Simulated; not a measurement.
## DyAsRuO: optical spectrum from first principles

What colour and refractive index does DyAsRuO have at this level of theory?

Main program and level: unnamed code; DFT, PBE, plane-wave PAW, default files, scalar-relativistic, independent-particle optical response without local fields.

In doubt: a part-filled 4f shell, where there is one, can sit in one of many states, so energies may not be the lowest and differences between runs may mislead.

### 1. Set-up

It takes space group P4/nmm (No. 129, tetragonal). Conventional cell: a = 4.017 Å, b = 4.017 Å, c = 8.033 Å, α = 90.00°, β = 90.00°, γ = 90.00°. Dy has 4 O at 2.27 Å nearest. Ru has 4 As at 2.42 Å nearest. As has 4 Ru at 2.42 Å nearest. O has 4 Dy at 2.27 Å nearest. Farther neighbours and most contacts between anions are not listed.

### 2. Spectrum

With the density converged, the vertical transitions are summed over the zone.

input.yaml reads:

```yaml
crystal:
  lattice:
    - [4.01728, 0.0, 0.0]
    - [0.0, 4.01728, 0.0]
    - [0.0, 0.0, 8.03272]
  atoms:
    - { symbol: Dy, position: [0.0, 0.5, 0.86843], spin: 5.0 }
    - { symbol: Dy, position: [0.5, 0.0, 0.13157], spin: 5.0 }
    - { symbol: Ru, position: [0.5, 0.5, 0.5], spin: 1.0 }
    - { symbol: Ru, position: [0.0, 0.0, 0.5], spin: 1.0 }
    - { symbol: As, position: [0.0, 0.5, 0.33253] }
    - { symbol: As, position: [0.5, 0.0, 0.66747] }
    - { symbol: O, position: [0.5, 0.5, 0.0] }
    - { symbol: O, position: [0.0, 0.0, 0.0] }
magnetization:
  spin_polarized: true
kpoints:
  mp_grid: { grid: [6, 6, 3] }
scf:
  occupations: { method: fermi_dirac, width: 0.05 }
hamiltonian:
  xc: pbe
  pseudopotentials: { kind: paw }
output:
  optics:
    e_range: [0, 14]
    de: 0.05
    sigma: 0.15
    nscf_kmesh: { grid: [6, 6, 4] }
    bands: { spectra_wanted_up_to: 14 }
```

Run with:

```
$ dft run input.yaml --threads 4 --pin off --max-ram 8192MiB --backend cpu --events-out ev --progress --plain --runs-dir out
```

Numbers of over 12 decimals in the logs are rounded to 6 here.

Log:

```text
Engine: dft, x86_64-unknown-linux-gnu
Pseudopotentials: kind: paw
Pseudopotential: Dy, paw, valence charge 20, recommended cutoff 420 eV (normal), Dy.paw
Pseudopotential: Ru, paw, valence charge 16, recommended cutoff 420 eV (normal), Ru.paw
Pseudopotential: As, paw, valence charge 15, recommended cutoff 420 eV (normal), As.paw
Pseudopotential: O, paw, valence charge 6, recommended cutoff 420 eV (normal), O.paw
Functional definition: PBE
  parameter kappa = 0.804
  parameter beta = 0.066725
  exchange = pbe_x(kappa = kappa, mu = beta*pi^2/3)
  correlation = pbe_c(beta = beta)
Crystal: 8 atoms, lattice volume = 129.636 Å³
Basis set: ecut = 420 eV, 2547 PW (Γ)
Bands: 76, of which v1, the nominal top of the filled ones, is band 57 counted from 1 (56 counted from 0)
Symmetry: 16 space group operations
Space group: P4/nmm (ITA 129), of the structure as read, at distance tolerance 5.1e-5 Å
Magnetic group: BNS 129.411 (UNI 1071), of the structure as read, at distance tolerance 5.1e-5 Å
k-points: 20 of 108
Non-local potential: Dy, projectors of the file, l = 0: 3, l = 1: 2, l = 2: 2, l = 3: 3
Non-local potential: Ru, projectors of the file, l = 0: 3, l = 1: 2, l = 2: 2, l = 3: 1
Non-local potential: As, projectors of the file, l = 0: 2, l = 1: 2, l = 2: 3, l = 3: 1
Non-local potential: O, projectors of the file, l = 0: 2, l = 1: 2, l = 2: 1
PAW form: soft (Blöchl's): semilocal exchange-correlation on the pseudo side does not see the compensation charge
PAW one-centre angular grid: Dy, 590 points (default); XC on 64 Gauss nodes
PAW one-centre angular grid: Ru, 590 points (default); XC on 64 Gauss nodes
PAW one-centre angular grid: As, 590 points (default); XC on 64 Gauss nodes
PAW one-centre angular grid: O, 110 points (default); XC on 64 Gauss nodes
Initial density: superposition of atomic densities (chi_scale 0.1, normalization cell, long waves kept (reshape's long-wave potential 0.04 eV rms))
Starting moments: Σ|m| = 12 μB on 4 of 8 sites
Initial wavefunctions: pseudopotential atomic-orbital guess
Functional: x = pbe(κ = 0.804, μ = 0.219515), c = pbe(β = 0.066725)
SCF iter   1: F=—  HF=-43835.879589 eV  |F-HF|=—  |Δ(HF+E_count)|=         —  Δρ=4.88e-2 (↑4.88e-2 ↓4.27e-2)  dr2=1.05e1  dr2_m=6.15e-1  M=9.521 μB ∫|m|=9.604 μB  β_m=0.30  ethr=3.10e-3  ⟨swp⟩=5.8  Hψ=10179  notcnv=0  defer=16
Mixer restart at iter 1: flushing history
preconditioner: auto → Kerker (q_TF=auto, 2.670 Å⁻¹)  [metal: Δε(μ)=0.022 eV  Ē_g=16.353 eV  σ=0.050 eV  W_gap=0.11  n_scr=38 (ndim 8)  ℏωp=31.6 eV  f_vac=0.000  D(μ)=16.57/eV (n_scr^D=240)]
spin=Collinear: Kerker preconditioning applied to the charge; magnetization (m = ρ↑ − ρ↓) channel mixes plain (no charge-response kernel on spin).
SCF iter   2: F=—  HF=-43825.880637 eV  |F-HF|=—  |Δ(HF+E_count)|=    1.00e1  Δρ=3.64e-2 (↑3.64e-2 ↓2.18e-2)  dr2=4.25e0  dr2_m=3.10e-1  M=9.525 μB ∫|m|=9.590 μB  β_m=0.44  ethr=3.10e-3  ⟨swp⟩=2.9  Hψ=4961  notcnv=0  defer=351
SCF iter   3: F=—  HF=-43823.678979 eV  |F-HF|=—  |Δ(HF+E_count)|=    2.20e0  Δρ=2.41e-2 (↑2.41e-2 ↓1.41e-2)  dr2=3.36e0  dr2_m=8.63e-2  M=9.579 μB ∫|m|=9.620 μB  β_m=0.72  ethr=3.10e-3  ⟨swp⟩=2.3  Hψ=4034  notcnv=0  defer=348
SCF iter   4: F=—  HF=-43824.860524 eV  |F-HF|=—  |Δ(HF+E_count)|=    1.18e0  Δρ=2.47e-2 (↑2.47e-2 ↓1.89e-2)  dr2=7.60e0  dr2_m=4.00e-2  M=9.313 μB ∫|m|=9.444 μB  β_m=0.62  ethr=2.95e-3  ⟨swp⟩=3.0  Hψ=4911  notcnv=0  defer=332  recentre
SCF iter   5: F=—  HF=-43823.747744 eV  |F-HF|=—  |Δ(HF+E_count)|=    1.11e0  Δρ=1.83e-2 (↑1.83e-2 ↓1.64e-2)  dr2=4.92e0  dr2_m=1.82e-2  M=9.323 μB ∫|m|=9.448 μB  β_m=0.70  ethr=2.95e-3  ⟨swp⟩=2.8  Hψ=3921  notcnv=0  defer=239
SCF iter   6: F=—  HF=-43819.016353 eV  |F-HF|=—  |Δ(HF+E_count)|=    4.73e0  Δρ=1.53e-2 (↑1.13e-2 ↓1.53e-2)  dr2=2.47e0  dr2_m=2.62e-2  M=9.282 μB ∫|m|=9.659 μB  β_m=0.63  ethr=2.95e-3  ⟨swp⟩=4.0  Hψ=6335  notcnv=0  defer=248
SCF iter   7: F=—  HF=-43818.261482 eV  |F-HF|=—  |Δ(HF+E_count)|=   7.55e-1  Δρ=6.67e-3 (↑5.39e-3 ↓6.67e-3)  dr2=1.64e-1  dr2_m=1.97e-2  M=9.410 μB ∫|m|=9.760 μB  β_m=0.82  ethr=2.17e-3  ⟨swp⟩=4.0  Hψ=4761  notcnv=0  defer=185
SCF iter   8: F=—  HF=-43820.118590 eV  |F-HF|=—  |Δ(HF+E_count)|=    1.86e0  Δρ=6.22e-3 (↑3.88e-3 ↓6.22e-3)  dr2=1.41e-1  dr2_m=1.20e-2  M=9.534 μB ∫|m|=9.830 μB  β_m=0.91  ethr=1.44e-4  ⟨swp⟩=3.6  Hψ=6329  notcnv=0  defer=188
SCF iter   9: F=—  HF=-43822.136593 eV  |F-HF|=—  |Δ(HF+E_count)|=    2.02e0  Δρ=5.26e-3 (↑2.13e-3 ↓5.26e-3)  dr2=2.10e-1  dr2_m=7.18e-3  M=9.726 μB ∫|m|=9.933 μB  β_m=0.95  ethr=1.24e-4  ⟨swp⟩=4.0  Hψ=7044  notcnv=0  defer=211
[...]
iteration 13: the lowest order of the open f orbitals that was found in this iteration's bands is taken; the next order that was found lies 105 meV over it there
[...]
SCF 1 converged in 33 iterations: F = -43824.458849 eV  dr2 = 2.07e-12
  greatest PAW one-centre occupation: 0.999 electrons in one spin orbital (limit 2), on the As atom at site 5 (counted from 0), in its partial waves of l = 2
Symmetry: 4 space group operations
k-points: 40 of 108
Initial density: read from a saved state, or passed on in memory by an earlier SCF of this step, an earlier step, the calling program or the single point that the run made first
Starting moments: Σ|m| = 12 μB on 4 of 8 sites; this step starts from the density that it was given
[...]
SCF iter   1: F=—  HF=-43824.458849 eV  |F-HF|=—  |Δ(HF+E_count)|=         —  Δρ=2.46e-8 (↑1.19e-8 ↓2.46e-8)  dr2=2.32e-12  dr2_m=1.56e-13  M=9.765 μB ∫|m|=9.815 μB  ethr=3.27e-11  ⟨swp⟩=1.9  Hψ=65540  notcnv=0
eigensolver tolerance schedule: the retry pair's looser diagonalisation over-reported the residual by 15871.98 of it (diagonalisation noise at 1.45 of the residual, at the tolerance the schedule requests for it); recorded, not acted on — ethr = c·dr2/N_el stays at c = 1.0e-1
preconditioner: auto → Kerker (q_TF=auto, 2.670 Å⁻¹)  [metal: Δε(μ)=0.032 eV  Ē_g=10.726 eV  σ=0.050 eV  W_gap=0.15  n_scr=38 (ndim 8)  ℏωp=28.1 eV  f_vac=0.000  D(μ)=6.65/eV (n_scr^D=54)]
spin=Collinear: Kerker preconditioning applied to the charge; magnetization (m = ρ↑ − ρ↓) channel mixes plain (no charge-response kernel on spin).
SCF iter   2: F=—  HF=-43824.458774 eV  |F-HF|=—  |Δ(HF+E_count)|=   7.53e-5  Δρ=1.14e-4 (↑5.72e-5 ↓1.14e-4)  dr2=2.45e-5  dr2_m=2.31e-6  M=9.765 μB ∫|m|=9.815 μB  ethr=8.77e-7  ⟨swp⟩=1.9  Hψ=20194  notcnv=0
SCF iter   3: F=—  HF=-43824.458849 eV  |F-HF|=—  |Δ(HF+E_count)|=   7.59e-5  Δρ=7.19e-5 (↑2.31e-5 ↓7.19e-5)  dr2=2.08e-5  dr2_m=1.36e-6  M=9.764 μB ∫|m|=9.814 μB  ethr=4.30e-8  ⟨swp⟩=1.0  Hψ=12482  notcnv=0
SCF iter   4: F=—  HF=-43824.458849 eV  |F-HF|=—  |Δ(HF+E_count)|=   5.44e-7  Δρ=6.06e-6 (↑1.64e-6 ↓6.06e-6)  dr2=9.74e-8  dr2_m=9.06e-9  M=9.765 μB ∫|m|=9.815 μB  ethr=8.77e-11  ⟨swp⟩=2.1  Hψ=15205  notcnv=0
SCF iter   5: F=-43824.458849 eV  HF=-43824.458849 eV  |F-HF|=6.11e-10  |Δ(HF+E_count)|=   3.20e-9  Δρ=4.23e-7 (↑1.61e-7 ↓4.23e-7)  dr2=6.59e-10  dr2_m=5.26e-11  M=9.765 μB ∫|m|=9.815 μB  ethr=8.77e-11  ⟨swp⟩=1.0  Hψ=12481  notcnv=0
an SCF along what the orbitals of the run's state read of its open shells (or to have them read: on a GPU, or by another smearing), with 12 of the crystal's symmetry operations given up (40 k-points in place of 20), reached no lower state that the run goes on to. This is no proof of a minimum
k-points: 32 of 108 (time reversal used)
iter 1 solved again at ethr=2.09e-11 eV; its pass at ethr=8.77e-7 eV (dr2=2.38e-8 eV) is discarded
SCF iter   1: F=—  HF=-43824.458849 eV  |F-HF|=—  |Δ(HF+E_count)|=         —  Δρ=2.44e-8 (↑1.14e-8 ↓2.44e-8)  dr2=2.27e-12  dr2_m=1.61e-13  M=9.765 μB ∫|m|=9.815 μB  ethr=2.09e-11  ⟨swp⟩=1.9  Hψ=53053  notcnv=0
eigensolver tolerance schedule: the retry pair's looser diagonalisation over-reported the residual by 10562.30 of it (diagonalisation noise at 0.34 of the residual, at the tolerance the schedule requests for it); recorded, not acted on — ethr = c·dr2/N_el stays at c = 1.0e-1
spin=Collinear: Kerker preconditioning applied to the charge; magnetization (m = ρ↑ − ρ↓) channel mixes plain (no charge-response kernel on spin).
SCF iter   2: F=—  HF=-43824.458770 eV  |F-HF|=—  |Δ(HF+E_count)|=   7.86e-5  Δρ=1.22e-4 (↑5.47e-5 ↓1.22e-4)  dr2=2.34e-5  dr2_m=2.89e-6  M=9.765 μB ∫|m|=9.815 μB  ethr=8.77e-7  ⟨swp⟩=1.8  Hψ=16137  notcnv=0
SCF iter   3: F=—  HF=-43824.458849 eV  |F-HF|=—  |Δ(HF+E_count)|=   7.88e-5  Δρ=5.16e-5 (↑1.48e-5 ↓5.16e-5)  dr2=9.72e-6  dr2_m=6.87e-7  M=9.764 μB ∫|m|=9.815 μB  ethr=4.62e-8  ⟨swp⟩=1.0  Hψ=9984  notcnv=0
SCF iter   4: F=-43824.458849 eV  HF=-43824.458849 eV  |F-HF|=1.04e-8  |Δ(HF+E_count)|=   2.36e-7  Δρ=1.84e-6 (↑8.29e-7 ↓1.84e-6)  dr2=1.08e-8  dr2_m=8.20e-10  M=9.765 μB ∫|m|=9.815 μB  ethr=8.77e-11  ⟨swp⟩=1.7  Hψ=10436  notcnv=0
an SCF along what the orbitals of the run's state read of its open shells (or to have them read: on a GPU, or by another smearing), with 12 of the crystal's symmetry operations given up (32 k-points in place of 20), reached no lower state that the run goes on to. This is no proof of a minimum
NSCF: frozen V_eff on 30 k-points
output.optics: what the bands over the 116 summed would add to eps1, eps2 and the energy-loss function is held between a lower and an upper bound (8 Lanczos steps). eps1, eps2 and their loss function (loss_summed_bands) are given on every row as the summed bands alone make them. Along an axis, on a row where the two bounds hold the loss function to about 1 % of the greater of itself and 0.5 % of |1/eps|, its cell (loss_completed) is given, with the completed eps1 and eps2 that it is formed of (a cell that is left empty reads nan in the table and null in the record). The two bounds hold it so along every axis on all 280 rows up to 14.000 eV. [rest of the remark cut]
SCF converged after 33 iterations
Magnetization: 9.7651 μB (61.8826 up, 52.1174 down)
Absolute magnetization: 9.8110 μB (∫|ρ↑−ρ↓|, with the PAW one-centre terms)
Spin contamination: 0.1025 ħ² per cell (⟨S²⟩ above its minimum at these occupations)
Per-site moments (μB) at R_I (Å): [(4.734402, 0.936257), (4.734402, 0.936257), (0.024867, 0.997219), (0.024867, 0.997219), (0.0028367, 0.997219), (0.0028367, 0.997219), (0.039609, 0.936257), (0.039609, 0.936257)]
Free energy (F): -43824.458849 eV
Harris-Foulkes:  -43824.458849 eV  (|F-HF|=0.00e0)
Internal energy: -43824.401415 eV  (E = F + TS)
E sigma→0 (E₀):  -43824.430132 eV
Entropy (-TS):   -0.057434 eV (-7.179 meV/atom)
Fermi energy:    15.262620 eV
--- Per-component energies (eV) ---
  E_band       = -488.906775
  E_kinetic    = 2339.880003
  E_local      = -13208.964299  (includes V_loc(G=0)·N_el)
  E_nonlocal   = 974.839562
  E_hartree    = 5684.437484
  E_xc         = -1062.871908
  E_vxc        = -1258.800285  (∫ρ·V_xc dr)
  E_paw        = -24718.705305  (= ΣΔE_a)
  E_vpaw       = -704.741270  (= ΣTr[D̂ρ^β])
  E_aug_tail   = 0.004539  (compensation charges beyond the density's cutoff)
  E_ewald      = -13833.021491
  E_smearing   = -0.057434  (= −TS)
  E_closure    = 0.000000  (closes the sum)
  Σ components = -43824.458849   (vs F -43824.458849, Δ=0.00e0)
--- Band table (eV; the first three rows and the last of 40) ---
  k-point 0 ↑: bands = [... 53 lower, 12.6759, 12.6759, 13.1532, 13.1532, 14.1730, 14.9941, 15.5511, 15.6276, ... 15 higher]
  k-point 1 ↑: bands = [... 53 lower, 12.6534, 12.6534, 13.1897, 13.1897, 14.3167, 15.0807, 15.5501, 15.6694, ... 15 higher]
  k-point 2 ↑: bands = [... 53 lower, 12.5240, 12.5342, 13.0019, 13.0847, 14.1421, 14.9249, 14.9909, 15.1930, ... 15 higher]
  k-point 19 ↓: bands = [... 53 lower, 15.0098, 15.5686, 15.5686, 15.6604, 15.6604, 15.9870, 15.9870, 16.2261, ... 15 higher]
```

It took 49 min on 4 threads of AMD EPYC (Zen 3), shared host; peak memory 3.9 GiB.

This step gave:

* magnetization: 9.765 μB
* absolute magnetization: 9.811 μB
* site moments: 4.734, 4.734, 0.02487, 0.02487, 0.002837, 0.002837, 0.03961, 0.03961 μB
* main peak of the optical conductivity above 1 eV, first axis: 7.930 eV
* Drude plasma energy, first axis: 3.111 eV
* bands summed: 116
* spectra valid up to: 23.26 eV
* program's estimate of the k-sum error in Im epsilon: 0.06 %
* electrons in the f-sum: 58.04

The Im ε has structure finer than the step of the table below, so its rows give means over 0.5 eV, whole bins alone (the curve runs from 0.3 to 14 eV). Peaks (eV: height): E ∥ x or y 2.20: 18.3, 4.45: 7.98, 7.90: 7.77; E ∥ z 1.05: 6.07, 2.15: 11.4, 5.60: 16.5.

Table of Im ε by photon energy; means over each step:

| photon energy (eV) | E ∥ x or y | E ∥ z |
| --- | --- | --- |
| 1.0 | 12.0 | 5.17 |
| 1.5 | 9.46 | 4.21 |
| 2.0 | 16.1 | 10.3 |
| 2.5 | 16.5 | 8.63 |
| 3.0 | 13.1 | 4.63 |
| 3.5 | 10.4 | 3.35 |
| 4.0 | 5.55 | 2.99 |
| 4.5 | 7.09 | 5.01 |
| 5.0 | 4.91 | 10.3 |
| 5.5 | 4.07 | 15.5 |
| 6.0 | 4.23 | 11.3 |
| 6.5 | 5.60 | 8.08 |
| 7.0 | 6.09 | 6.90 |
| 7.5 | 7.27 | 6.21 |
| 8.0 | 7.54 | 4.35 |
| 8.5 | 6.15 | 4.12 |
| 9.0 | 5.64 | 4.70 |
| 9.5 | 4.99 | 4.23 |
| 10.0 | 4.90 | 4.14 |
| 10.5 | 4.25 | 3.32 |
| 11.0 | 2.92 | 2.91 |
| 11.5 | 2.22 | 2.45 |
| 12.0 | 2.02 | 2.28 |
| 12.5 | 1.77 | 2.22 |
| 13.0 | 1.98 | 2.07 |
| 13.5 | 1.74 | 1.60 |

Re ε against photon energy:

```
photon energy (eV)  E ∥ x or y   E ∥ z
               0.5       -31.8    5.61
               1.0        2.86    11.1
               1.5        9.26    12.6
               2.0        12.0    11.2
               2.5        3.25    4.43
               3.0        1.08    4.26
               3.5       -1.25    6.41
               4.0     0.00125    7.95
               4.5       0.558    11.0
               5.0       0.483    11.9
               5.5        1.99    6.09
               6.0        3.25   -1.69
               6.5        3.53  -0.883
               7.0        2.97  -0.837
               7.5        2.64  -0.765
               8.0       0.525   -1.21
               8.5      -0.664   0.225
               9.0      -0.652  -0.200
               9.5      -0.856  -0.347
              10.0       -1.04  -0.737
              10.5       -2.15   -1.09
              11.0       -2.04  -0.751
              11.5       -1.44   -1.01
              12.0       -1.04  -0.354
              12.5      -0.740  -0.489
              13.0      -0.410  -0.580
              13.5      -0.551  -0.579
              14.0      -0.344  -0.256
```

The refractive index n and extinction k by photon energy:

```csv
photon energy (eV),"n, E ∥ x or y","k, E ∥ x or y","n, E ∥ z","k, E ∥ z"
1,2.78,2.21,3.44,0.855
2,4.04,2.08,3.66,1.51
3,2.67,2.46,2.28,0.969
4,1.55,1.54,2.86,0.492
5,1.64,1.49,3.71,1.39
6,2.06,1.00,2.13,2.50
7,2.22,1.40,1.77,1.99
8,2.02,1.89,1.25,1.66
9,1.61,1.80,1.54,1.60
10,1.40,1.74,1.33,1.58
11,0.866,1.67,1.05,1.36
12,0.796,1.29,0.998,1.16
13,0.943,1.14,0.901,1.18
14,0.790,0.984,0.738,0.895
```

The loss function −Im 1/ε at q → 0 has structure finer than the step of the table below, so its rows give means over 0.5 eV, whole bins alone (the curve runs from 0.3 to 14 eV). Peaks (eV: height): E ∥ x or y 4.00: 0.209, 5.20: 0.221, 12.75: 0.560; E ∥ z 2.90: 0.124.

Table of loss function −Im 1/ε at q → 0 by energy loss; means over each step:

```
energy loss (eV)  E ∥ x or y   E ∥ z
             1.0      0.0768  0.0378
             1.5      0.0564  0.0250
             2.0      0.0406  0.0452
             2.5      0.0582  0.0911
             3.0      0.0760   0.111
             3.5      0.0945  0.0669
             4.0       0.170  0.0415
             4.5       0.137  0.0342
             5.0       0.201  0.0419
             5.5       0.200  0.0553
             6.0       0.152  0.0899
             6.5       0.128   0.123
             7.0       0.131   0.144
             7.5       0.121   0.157
             8.0       0.131   0.217
             8.5       0.162   0.242
             9.0       0.175   0.212
             9.5       0.195   0.235
            10.0       0.194   0.233
            10.5       0.189   0.274
            11.0       0.232   0.320
            11.5       0.320   0.365
            12.0       0.395   0.426
            12.5       0.490   0.430
            13.0       0.481   0.448
            13.5       0.521   0.560
```

The reflectivity at normal incidence has structure finer than the step of the table below, so its rows give means over 0.5 eV, whole bins alone (the curve runs from 0.3 to 14 eV). Peaks (eV: height): E ∥ x or y 2.45: 47.9, 4.55: 36.4, 10.85: 45.1, 13.20: 29.5; E ∥ z 1.00: 32.7, 2.00: 39.0, 5.80: 49.4, 7.75: 41.3, 10.30: 35.5, 13.25: 29.6.

The reflectivity at normal incidence by photon energy; means over each step:

```csv
photon energy (eV),E ∥ x or y (%),E ∥ z (%)
1.0,44.0,31.2
1.5,36.1,32.4
2.0,45.1,38.5
2.5,47.4,33.3
3.0,45.2,23.0
3.5,46.0,22.1
4.0,33.1,24.8
4.5,34.1,31.5
5.0,28.3,38.5
5.5,21.2,45.5
6.0,20.9,46.4
6.5,25.7,40.9
7.0,27.5,38.6
7.5,31.6,38.2
8.0,36.1,36.0
8.5,36.2,27.3
9.0,35.7,30.7
9.5,35.3,30.7
10.0,36.5,33.1
10.5,42.8,34.3
11.0,44.6,31.2
11.5,40.1,32.0
12.0,34.8,25.8
12.5,30.4,26.7
13.0,26.1,27.9
13.5,28.0,28.3
```

From ε follow the optical constants at some laser and lamp lines:

| wavelength (nm) | n xy | k xy | R (%) xy | 1/α xy | n z | k z | R (%) z | 1/α z |
| --- | --- | --- | --- | --- | --- | --- | --- | --- |
| 1550 | 2.17 | 2.898 | 53.0 | 43 nm | 3.33 | 0.623 | 30.4 | 198 nm |
| 1064 | 2.86 | 2.016 | 39.7 | 42 nm | 3.19 | 0.841 | 30.2 | 101 nm |
| 633 | 4.06 | 1.972 | 45.0 | 26 nm | 3.74 | 1.433 | 39.0 | 35 nm |
| 450 | 2.83 | 2.484 | 45.7 | 14 nm | 2.38 | 1.352 | 28.2 | 26 nm |
| 365 | 2.30 | 2.455 | 45.6 | 12 nm | 2.54 | 0.647 | 21.6 | 45 nm |
| 308 | 1.60 | 1.479 | 28.6 | 17 nm | 2.89 | 0.488 | 24.8 | 50 nm |
| 193 | 2.29 | 1.219 | 25.6 | 13 nm | 1.93 | 2.159 | 41.7 | 7.1 nm |

In reflection the computed colour is light grey: x = 0.318, y = 0.341, luminous reflectivity 44 %.

### 3. Summary of results

| Quantity | Value |
| --- | --- |
| main peak of the optical conductivity above 1 eV, first axis | 7.93 eV |
| Drude plasma energy, first axis | 3.11 eV |

**Reading.** At this level (PBE, independent particles) DyAsRuO is a metal with a Drude plasma energy of 3.1 eV along x, 3.1 eV along y and 0.5 eV along z; it reflects 48 % at 550 nm for E ∥ x. Along x the bare Drude plasma energy is 3.1 eV; Re ε first rises through zero at 0.89 eV, far lower, because interband transitions screen the carriers. Im ε is 12 there, so the loss peak at that energy is weak. In reflection the computed colour is light grey: x = 0.318, y = 0.341, luminous reflectivity 44 %. In the base run ε includes the program's bounded estimate of what the bands above those summed add. The carriers' part of the response depends strongly on the k-mesh. Open f shells are treated without a Hubbard term, which puts f bands too near the Fermi level. Spin-orbit coupling is left out although heavy atoms are present. The magnetic state comes from one start and need not be the lowest. The Fermi-Dirac width of 0.05 eV acts as an electron temperature of 580 K in the carriers' term.

[Logs are printed without paths, hosts, clocks, repeated set-up lines and the standing remarks that a program may print on its own settings, such as how far it seeks lower states.]

[Hosts, paths, dates, database ids (printed as entryN), source tags and the programs' standing remarks are cut or masked in the printed files.]
